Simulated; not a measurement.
# Formation energy and levels of the substitutional impurity Te_C in SiC (P6_3mc)

Wanted: the transition levels of a substitutional impurity in SiC (P6_3mc), from a cell of 108 host atoms with 1 C taken out and 1 Te put in.

Calculated with an electronic-structure code; place-levels on r2SCAN runs: charge-transition levels and formation energies with image-charge correction and potential alignment at the atomic sites; PAW set soft_1.

Experimental background.

“Charge spill-out and work function of few-layer graphene on SiC(0001)” (2018, arxiv:1806.04908) quotes from earlier work for SiC, 6H (bulk crystal, literature): band gap (indirect gap, experimental literature value) 3.03 eV [Literature value cited in passing in the theory part; temperature and measurement method …].

### Step 1. Set-up

The cell holds 108 atoms: 54 Si, 53 C and 1 Te. Its edges and angles: a = 9.236 Å, b = 9.236 Å, c = 15.108 Å, α = 90.0°, β = 90.0°, γ = 120.0°. It derives from SiC (space group P6_3mc). Nearest the centre at fractional (0.667, 0.667, 0.374): Te104 at 0.00 Å, Si62 at 1.88 Å, Si98 at 1.88 Å, Si50 at 1.88 Å, Si101 at 1.89 Å, C70 at 3.08 Å, C106 at 3.08 Å, C58 at 3.08 Å.

The host's dielectric constants go in as inputs: (7.09, 7.09, 7.35) for the electrons alone, (10.43, 10.43, 10.95) with the ions, computed on the host (DFPT, PBEsol, on the r2SCAN cell), and a cell off the functional's own equilibrium shifts the ionic part.

The cell's shortest repeat is 9.2 Å.

### Step 2. What was run first

Levels follow from differences of total energies between charge states, each relaxed by itself.

Each atom starts 0.05 Å or so off its site in a random direction: a symmetric start keeps its symmetry, and would miss off-centre moves and Jahn–Teller distortions. Forces are taken at one point at (¼, ¼, ¼). The cell holds 1 electron more than the neutral one, with a uniform background that keeps it neutral on the whole. The electron count is odd, so at least one spin is unpaired; this run locks the moment at 1 μB.

The sampling was tested on the host first: at the k-points planned (1x1x1 shifted 0.25 0.25 0.25) its energy lies -0.041 eV an atom from the dense-mesh value, a large miss, so this sampling is coarse for the host.

One of the inputs; charge, spin and start change from state to state.

qm1_M1.relax/input.yaml

```yaml
crystal:
  lattice:
    - [9.23599493, 0.0, 0.0]
    - [-4.61799746, 7.99860624, 0.0]
    - [0.0, 0.0, 15.1078644]
  atoms:
    - { symbol: Si, position: [0.11111111, 0.22222222, 0.8329854] }
    - { symbol: Si, position: [0.22222222, 0.11111111, 0.3329854] }
[... 5 atom lines left out ...]
    - { symbol: C, position: [0.0, 0.0, 0.37436694] }
[... 23 atom lines left out ...]
    - { symbol: C, position: [0.0, 0.66666667, 0.37436694] }
[... 17 atom lines left out ...]
    - { symbol: Si, position: [0.55555556, 0.44444444, 0.3329854] }
[... 1 atom line left out ...]
    - { symbol: Si, position: [0.44444444, 0.55555556, 0.16650102] }
[... 3 atom lines left out ...]
    - { symbol: C, position: [0.33333333, 0.33333333, 0.37436694] }
[... 1 atom line left out ...]
    - { symbol: C, position: [0.55555556, 0.44444444, 0.20799668] }
    - { symbol: C, position: [0.55555556, 0.44444444, 0.54152848] }
[... 2 atom lines left out ...]
    - { symbol: Si, position: [0.55555556, 0.77777778, 0.3329854] }
[... 5 atom lines left out ...]
    - { symbol: C, position: [0.33333333, 0.66666667, 0.37436694] }
[... 1 atom line left out ...]
    - { symbol: C, position: [0.55555556, 0.77777778, 0.20799668] }
    - { symbol: C, position: [0.55555556, 0.77777778, 0.54152848] }
[... 8 atom lines left out ...]
    - { symbol: C, position: [0.66666667, 0.0, 0.37436694] }
[... 7 atom lines left out ...]
    - { symbol: Si, position: [0.77777778, 0.55555556, 0.16650102] }
[... 3 atom lines left out ...]
    - { symbol: C, position: [0.66666667, 0.33333333, 0.37436694] }
[... 5 atom lines left out ...]
    - { symbol: Si, position: [0.88888889, 0.77777778, 0.3329854] }
[... 1 atom line left out ...]
    - { symbol: Si, position: [0.77777778, 0.88888889, 0.16650102] }
    - { symbol: Si, position: [0.66666667, 0.66666667, 0.49972248] }
[... 2 atom lines left out ...]
    - { symbol: Te, position: [0.66666667, 0.66666667, 0.37436694] }
[... 1 atom line left out ...]
    - { symbol: C, position: [0.88888889, 0.77777778, 0.20799668] }
    - { symbol: C, position: [0.88888889, 0.77777778, 0.54152848] }
    - { symbol: C, position: [0.77777778, 0.88888889, 0.04152848] }
  host:
    repeats: [3, 3, 1]
    atoms:
      - { symbol: Si, position: [0.33333333, 0.66666667, 0.8329854] }
      - { symbol: Si, position: [0.66666667, 0.33333333, 0.3329854] }
      # ... 10 more atoms of the perfect host
total_charge: -1
basis:
  ecutwfc: 500
  xc_grid: 2
hamiltonian:
  xc: r2scan
  pseudopotentials: { kind: paw, paw: { folder: soft_1 } }
kpoints:
  mp_grid: { grid: [1, 1, 1], shift: [0.25, 0.25, 0.25] }
magnetization:
  spin_polarized: true
  initial_magnetization: 1
  spin_locking: { lock_magnetization: hard }
scf:
  occupations: { method: fixed }
  max_iter: 80
output:
  forces: true
  charged_corrections:
    epsilon: [7.09, 7.09, 7.35]
    static_epsilon: [10.43, 10.43, 10.95]
    defect_position: [0.666667, 0.666667, 0.374367]
relax:
  f_tol: 0.02
  max_steps: 80
  random_displacement: { amplitude: 0.05, seed: 3868 }
checkpoint:
  write: "../qm1_M1.relax.run"
  compress: false
  write_wavefunctions: true
  write_every: 100000
```

Started as:

```sh
$ dft run input.yaml --threads 4 --pin off --max-ram 15073MiB --backend cpu --events-out ev --progress --plain --runs-dir out
```

Defect states can disperse in a cell of this size, so the energy is taken again at a 2×2×2 shifted mesh, on the relaxed structure.

The run of this state that the levels use, under r2SCAN:

qm1_M1.point/input.yaml

```yaml
crystal:
  checkpoint: "../qm1_M1.relax.run"
  host: checkpoint
total_charge: -1
basis:
  ecutwfc: 500
  xc_grid: 2
hamiltonian:
  xc: r2scan
  pseudopotentials: { kind: paw, paw: { folder: soft_1 } }
kpoints:
  mp_grid: { grid: [2, 2, 2], shift: [0.5, 0.5, 0.5] }
magnetization:
  spin_polarized: true
  initial_magnetization: 1
  spin_locking: { lock_magnetization: hard }
scf:
  occupations: { method: fermi_dirac, width: 0.01 }
  max_iter: 80
output:
  forces: true
  eigenvalues: true
  charged_corrections:
    epsilon: [7.09, 7.09, 7.35]
    static_epsilon: [10.43, 10.43, 10.95]
    defect_position: [0.666667, 0.666667, 0.374367]
  eigenstates: { localisation: true }
  populations: true
  efg: {}
  band_densities: [{ bands: [v1, v1] }, { bands: [c1, c1] }]
  write_density: true
  write_potential: true
  volumetric_format: npy
checkpoint:
  read: "../qm1_M1.relax.run"
  write: "../qm1_M1.point.run"
  compress: false
  write_wavefunctions: false
  write_every: 100000
```

Relaxations under r2SCAN at one point at (¼, ¼, ¼); times on 4 threads of Arm Neoverse V1, shared host:

| charge | moment (μB) | occupations | outcome | steps | largest displacement against the far atoms (Å) | time |
| --- | --- | --- | --- | --- | --- | --- |
| −1 | 1 | fixed | converged | 10 | 0.57 | 14 min |
| 0 | 0 | fixed | converged | 14 | 0.70 | 6.3 min |
| +1 | 1 | fixed | converged | 16 | 0.59 | 18 min |
| +2 | 0 | fixed | converged | 7 | 0.48 | 3.7 min |
| 0 | 2 | fixed | converged | 11 | 0.59 | 13 min |

Single points under r2SCAN at a 2×2×2 shifted mesh; times on 4 threads of Arm Neoverse V1, shared host:

| charge | moment (μB) | occupations | outcome | time |
| --- | --- | --- | --- | --- |
| −1 | 1 | fermi-dirac | converged | 12 min |
| 0 | 0 | fermi-dirac | converged | 3.5 min |
| +1 | 1 | fermi-dirac | converged | 9.3 min |
| +2 | 0 | fermi-dirac | converged | 3.5 min |
| 0 | 2 | fermi-dirac | converged | 9.2 min |

Distances (Å) from Te104 to the nearest atoms after relaxation with r2SCAN:

| charge | moment (μB) | 1. | 2. | 3. | 4. | 5. | 6. |
| --- | --- | --- | --- | --- | --- | --- | --- |
| −1 | 1 | Si 2.35 | Si 2.40 | Si 2.40 | Si 2.40 | C 3.10 | C 3.11 |
| 0 | 0 | Si 2.33 | Si 2.35 | Si 2.35 | Si 2.45 | C 3.02 | C 3.02 |
| 0 | 2 | Si 2.34 | Si 2.35 | Si 2.40 | Si 2.40 | C 3.06 | C 3.07 |
| +1 | 1 | Si 2.33 | Si 2.34 | Si 2.35 | Si 2.39 | C 3.05 | C 3.06 |
| +2 | 0 | Si 2.32 | Si 2.32 | Si 2.32 | Si 2.35 | C 3.12 | C 3.12 |

### Step 3. place-levels, r2SCAN

A charged cell interacts with its images and the background, and its potential has another zero than the host's. place-levels removes the first by a point-charge model, screened by the static dielectric constant since the ions have relaxed around the charge, and the second by comparing potentials at atoms far from the defect.

The host is a run of the defect-free crystal in the same cutoffs, grids and k-points, so that basis and sampling errors cancel in part in the differences. The host is run in a cell of 12 atoms on a matching mesh. Its band edges are searched through the zone by a band path, so the gap is smaller than, or equal to, that on the mesh. Chemical potentials are energies per atom of C (diamond) and Te (trigonal tellurium), run with the same functional and cutoff. Carbon is taken as diamond, which semilocal functionals can put about 0.1 eV an atom over graphite.

levels.point.yaml

```yaml
host:
  run: host.point.run
states: [qm1_M1.point.run, q0.point.run, qp1_M1.point.run, qp2.point.run, q0_M2.point.run]
geometry_from:
  qm1_M1.point.run: qm1_M1.relax.run
  q0.point.run: q0.relax.run
  qp1_M1.point.run: qp1_M1.relax.run
  qp2.point.run: qp2.relax.run
  q0_M2.point.run: q0_M2.relax.run
  host.point.run: host.relax.run
chemical_potentials:
  C:
    energy: -251.553391
    dataset: "<sha256 of the dataset>"
  Te:
    energy: -6994.903559
    dataset: <sha256 of the dataset>
epsilon: [7.09, 7.09, 7.35]
static_epsilon: [10.43, 10.43, 10.95]
vertical:
  - { from: qm1_M1.point.run, to: qm1_M1.point_neutral.run }
  - { from: qp1_M1.point.run, to: qp1_M1.point_neutral.run }
  - { from: qp2.point.run, to: qp2.point_neutral.run }
```

Started as:

```sh
$ dft place-levels levels.point.yaml -- --threads 4 --pin off --max-ram 15073MiB
```

Numbers of over 12 decimals in the logs are rounded to 6 here.

Log:

```text
[... repeated set-up lines and file paths are left out, and long positions are rounded to six places ...]
(+2/+1) 1.738 eV above the valence edge, 0.630 eV under the conduction edge
(+1/0) 2.129 eV above the valence edge, 0.239 eV under the conduction edge
(0/-1) 2.608 eV above the valence edge (+2.756 eV without the band-filling correction), in the conduction band
formation energy of charge +2: +5.196 eV with the Fermi level at the valence edge
formation energy of charge +1: +6.934 eV with the Fermi level at the valence edge
formation energy of charge 0: +9.063 eV with the Fermi level at the valence edge
formation energy of charge -1: +11.672 eV with the Fermi level at the valence edge
vertical -1 to 0: no energy, since no alignment is typed
  the change from vertical[0].from (qm1_M1.point.run) to vertical[0].to (qm1_M1.point_neutral.run): by its potential at epsilon [7.09, 7.09, 7.35] it stands at 0.392 0.926 0.342, with an rms radius of about 4.3 Å (2.3 2.3 2.7 Å across the planes of the cell's [...]
vertical +1 to 0: no energy, since no alignment is typed
  the change from vertical[1].from (qp1_M1.point.run) to vertical[1].to (qp1_M1.point_neutral.run): by its potential at epsilon [7.09, 7.09, 7.35] it stands at 0.353 0.895 0.246, with an rms radius of about 4.9 Å (3.1 2.8 2.6 Å across the planes of the cell's [...]
vertical +2 to 0: no energy, since no alignment is typed
  the change from vertical[2].from (qp2.point.run) to vertical[2].to (qp2.point_neutral.run): by its potential at epsilon [7.09, 7.09, 7.35] it stands at 0.519 0.815 0.311, with an rms radius of about 5.4 Å (2.9 2.9 3.5 Å across the planes of the cell's [...]
  edges by r2scan, gap 2.368 eV; the host is sampled to repeats of 18.47 Å
  the defect's cells are sampled to repeats of 18.47 Å, like sampling
  charge +2: -54888.9553 eV with its correction of +1.209 eV, at epsilon [10.43, 10.43, 10.95], aligned at sites: +0.2715 eV, mean over 73 atomic sites at or beyond 4.62 Å from the host's site at [0.6660, 0.6673, 0.3744] by the defect at [0.6667, 0.6667, [...]
  charge +1: -54877.7827 eV with its correction of +0.466 eV, at epsilon [10.43, 10.43, 10.95], aligned at sites: +0.2998 eV, mean over 73 atomic sites at or beyond 4.62 Å from the host's site at [0.6660, 0.6673, 0.3744] by the defect at [0.6667, 0.6667, [...]
  charge 0: +0.000 eV for its dipole among its images, +0.044 omitted
  charge -1: -54854.0292 eV with its correction of -0.213 eV, at epsilon [10.43, 10.43, 10.95], aligned at sites: +0.3790 eV, mean over 73 atomic sites at or beyond 4.62 Å from the host's site at [0.6660, 0.6673, 0.3744] by the defect at [0.6667, 0.6667, [...]
  states[0] (qm1_M1.point.run): levels filled in part (TS 0.004 eV): its energy is of no whole electron's
  charge 0: states[4] (q0_M2.point.run) stands 0.182 eV higher, with a moment of 2.00 μB against 0.00
  of states[3] (qp2.point.run): it parts from the run at its places by a charge that spreads by about 2.9 Å along one vector (1.4 Å or more is wide), by its potential at epsilon [7.09, 7.09, 7.35], taken for that of held ions (one typed too small widens it), [...]
  of states[2] (qp1_M1.point.run): it parts from the run at its places by a charge that spreads by about 3.1 Å along one vector (1.4 Å or more is wide), by its potential at epsilon [7.09, 7.09, 7.35], taken for that of held ions (one typed too small widens [...]
  of states[0] (qm1_M1.point.run): it parts from the run at its places by a charge that spreads by about 2.3 Å along one vector (1.4 Å or more is wide), by its potential at epsilon [7.09, 7.09, 7.35], taken for that of held ions (one typed too small widens [...]
  of states[4] (q0_M2.point.run): its sublattices stand up to 0.0368 Å off the host's, which by the two runs' forces adds about +0.02 eV to its energy against the host's, and moves the band edges: relax the crystal first, and build the cells on it; [...]
  vertical[0].from (qm1_M1.point.run): levels filled in part (TS 0.004 eV): its energy is of no whole electron's
  of vertical[0].from (qm1_M1.point.run): its sublattices stand up to 0.0448 Å off the host's, which by the two runs' forces adds about +0.03 eV to its energy against the host's, and moves the band edges: relax the crystal first, and build the cells on it; [...]
  of vertical[1].from (qp1_M1.point.run): stability_check_not_made; [...]
  vertical[1].to (qp1_M1.point_neutral.run): levels filled in part (TS 0.002 eV): its energy is of no whole electron's
  of vertical[2].from (qp2.point.run): it parts from the run at its places by a charge that spreads by about 2.9 Å along one vector (1.4 Å or more is wide), by its potential at epsilon [7.09, 7.09, 7.35], taken for that of held ions (one typed too small [...]
  vertical[2].to (qp2.point_neutral.run): levels filled in part (TS 0.011 eV): its energy is of no whole electron's
```

Run time: 0.74 s. Hardware: 4 threads of Arm Neoverse V1, shared host.

Under r2SCAN the gap is 2.37 eV, (+2/+1) 1.74, (+1/0) 2.13, (0/−1) 2.61 (outside the gap) (with band filling) eV.

Levels between the charges placed, in eV above the valence top:

|  | gap (eV) | (+2/+1) | (+1/0) | (0/−1) |
| --- | --- | --- | --- | --- |
| r2SCAN | 2.37 | 1.74 | 2.13 | 2.61 |

Corrections by state:

| charge | moment (μB) | image terms and alignment (eV) | band filling (eV) | ε used | over the lowest of its charge, as the program ranks them, band filling apart (eV) |
| --- | --- | --- | --- | --- | --- |
| +2 | 0.0 | 1.209 | - | principal values (10.43, 10.43, 10.95) | 0.000 |
| +1 | 1.0 | 0.466 | - | principal values (10.43, 10.43, 10.95) | 0.000 |
| 0 | 0.0 | 0.000 | - | - | 0.000 |
| −1 | 1.0 | -0.213 | -0.148 | principal values (10.43, 10.43, 10.95) | 0.000 |
| 0 | 2.0 | 0.000 | - | - | 0.182 |

The charged structures listed were also run neutral, and place-levels reads from each pair, by the potential or the spins, how wide the charge is by which they differ; that can be the carrier of either run.

| charge | rms radius (Å) | spread where it is widest against the cell (Å) | wide from (Å) | reading |
| --- | --- | --- | --- | --- |
| +2 | 5.4 | 2.88 | 1.39 | wide |
| +1 | 4.9 | 3.13 | 1.39 | wide |
| −1 | 4.3 | 2.33 | 1.39 | wide |

The neutral runs of these pairs need not share the spin of the lowest neutral state, and very wide values only mean spread over the cell.

From the program's caveats on the states, each cut to its opening words:

- charge +2: it parts from the run at its places by a charge that spreads by about 2.9 Å along one vector (1.4 Å or more is wide), by its potential at epsilon [7.09, 7.09, [...]
- charge +1 (1 μB): it parts from the run at its places by a charge that spreads by about 3.1 Å along one vector (1.4 Å or more is wide), by its potential at epsilon [7.09, 7.09, [...]
- charge +1 (1 μB), −1 (1 μB), 0 (2 μB): flagged: stability check not made
- charge −1 (1 μB): it parts from the run at its places by a charge that spreads by about 2.3 Å along one vector (1.4 Å or more is wide), by its potential at epsilon [7.09, 7.09, [...]
- charge −1 (1 μB): a band-filling correction moves a carrier to the host's band edge, which changes its energy by -0.148 eV
- charge −1 (1 μB): its sublattices stand up to 0.0448 Å off the host's, which by the two runs' forces adds about +0.03 eV to its energy against the host's, and moves the band [...]
- charge 0 (2 μB): its sublattices stand up to 0.0368 Å off the host's, which by the two runs' forces adds about +0.02 eV to its energy against the host's, and moves the band [...]

The host's formation energy from the elements is -0.356 eV per atom; it sets how far the chemical potentials can move.

Limit set by the element alone; other compounds of these elements are not counted. Chemical potentials from the elements' reference states: C 0.00 eV, Si -0.71 eV, Te 0.00 eV. Formation energy by charge state (C-rich; gap 2.37 eV):

| charge | at valence top (eV) | at conduction bottom (eV) | correction included (eV) |
| --- | --- | --- | --- |
| +2 | 5.20 | 9.93 | 1.21 |
| +1 | 6.93 | 9.30 | 0.47 |
| 0 | 9.06 | 9.06 | 0.00 |
| −1 | 11.67 | 9.30 | -0.36 |

Fermi level (eV), lowest formation energy (eV) and a bar from the least value:
```
     0.00       5.20 
     0.22       5.63 ###
     0.43       6.06 #######
     0.65       6.49 ##########
     0.86       6.92 #############
     1.08       7.35 #################
     1.29       7.78 ####################
     1.51       8.21 #######################
     1.72       8.64 ###########################
     1.94       8.87 #############################
     2.15       9.06 ##############################
     2.37       9.06 ##############################
```

Limit set by the element alone; other compounds of these elements are not counted. Chemical potentials from the elements' reference states: Si 0.00 eV, C -0.71 eV, Te 0.00 eV. Formation energies (Si-rich), with the Fermi level at the valence top and at the conduction bottom (gap 2.37 eV):

| charge | at valence top (eV) | at conduction bottom (eV) | correction included (eV) |
| --- | --- | --- | --- |
| +2 | 4.48 | 9.22 | 1.21 |
| +1 | 6.22 | 8.59 | 0.47 |
| 0 | 8.35 | 8.35 | 0.00 |
| −1 | 10.96 | 8.59 | -0.36 |

```tsv
Fermi level (eV)	lowest formation energy (eV)
0.00	4.48
0.22	4.91
0.43	5.34
0.65	5.77
0.86	6.20
1.08	6.63
1.29	7.07
1.51	7.50
1.72	7.93
1.94	8.16
2.15	8.35
2.37	8.35
```

### Step 4. Effect of the sampling

The relaxations' own energies give the levels at their sampling, for comparison.

levels.relax_mesh.yaml

```yaml
host:
  run: host.relax.run
states: [qm1_M1.relax.run, q0.relax.run, qp1_M1.relax.run, qp2.relax.run, q0_M2.relax.run]
chemical_potentials:
  C:
    energy: -251.553391
    dataset: "<sha256 of the dataset>"
  Te:
    energy: -6994.903559
    dataset: <sha256 of the dataset>
```

Started as:

```sh
$ dft place-levels levels.relax_mesh.yaml -- --threads 4 --pin off --max-ram 15073MiB
```

Log:

```text
(+2/+1) 1.792 eV above the valence edge, 0.586 eV under the conduction edge
(+1/0) 2.176 eV above the valence edge, 0.202 eV under the conduction edge
[...]
formation energy of charge +2: +5.029 eV with the Fermi level at the valence edge
formation energy of charge +1: +6.821 eV with the Fermi level at the valence edge
formation energy of charge 0: +8.997 eV with the Fermi level at the valence edge
formation energy of charge -1: +11.591 eV with the Fermi level at the valence edge
  edges by r2scan, gap 2.378 eV; the host is sampled to repeats of 16.00 Å
[... the lines on each state left out ...]
```

Elapsed: 0.25 s, on 4 threads.

Levels between neighbouring charges, in eV above the valence top:

|  | gap (eV) | (+2/+1) | (+1/0) | (0/−1) |
| --- | --- | --- | --- | --- |
| one point at (¼, ¼, ¼) | 2.38 | 1.79 | 2.18 | 2.59 |
| a 2×2×2 shifted mesh | 2.37 | 1.74 | 2.13 | 2.61 |

Going from one point at (¼, ¼, ¼) to a 2×2×2 shifted mesh moves the levels that carry no band-filling term by up to 0.05 eV and formation energies against the elements by up to 0.17 eV; band-filling terms, which differ between samplings, are in these energies.

(Continued in part 2 of 2.)

[Logs are printed without paths, hosts, clocks, repeated set-up lines and the standing remarks that a program may print on its own settings, such as how far it seeks lower states.]

[Hosts, paths, dates, database ids (printed as entryN), source tags and the programs' standing remarks are cut or masked in the printed files.]

[Where a table of states has a column of steps, it counts the stored structures, which are thinned; the runs took as many ionic steps or more.]

[A defect's name tells the site on which it was built; relaxed atoms can leave that site.]

[For some hosts the program warned that the k-mesh of the response run may be too coarse for force constants and the static dielectric constant; such warnings are not shown here.]
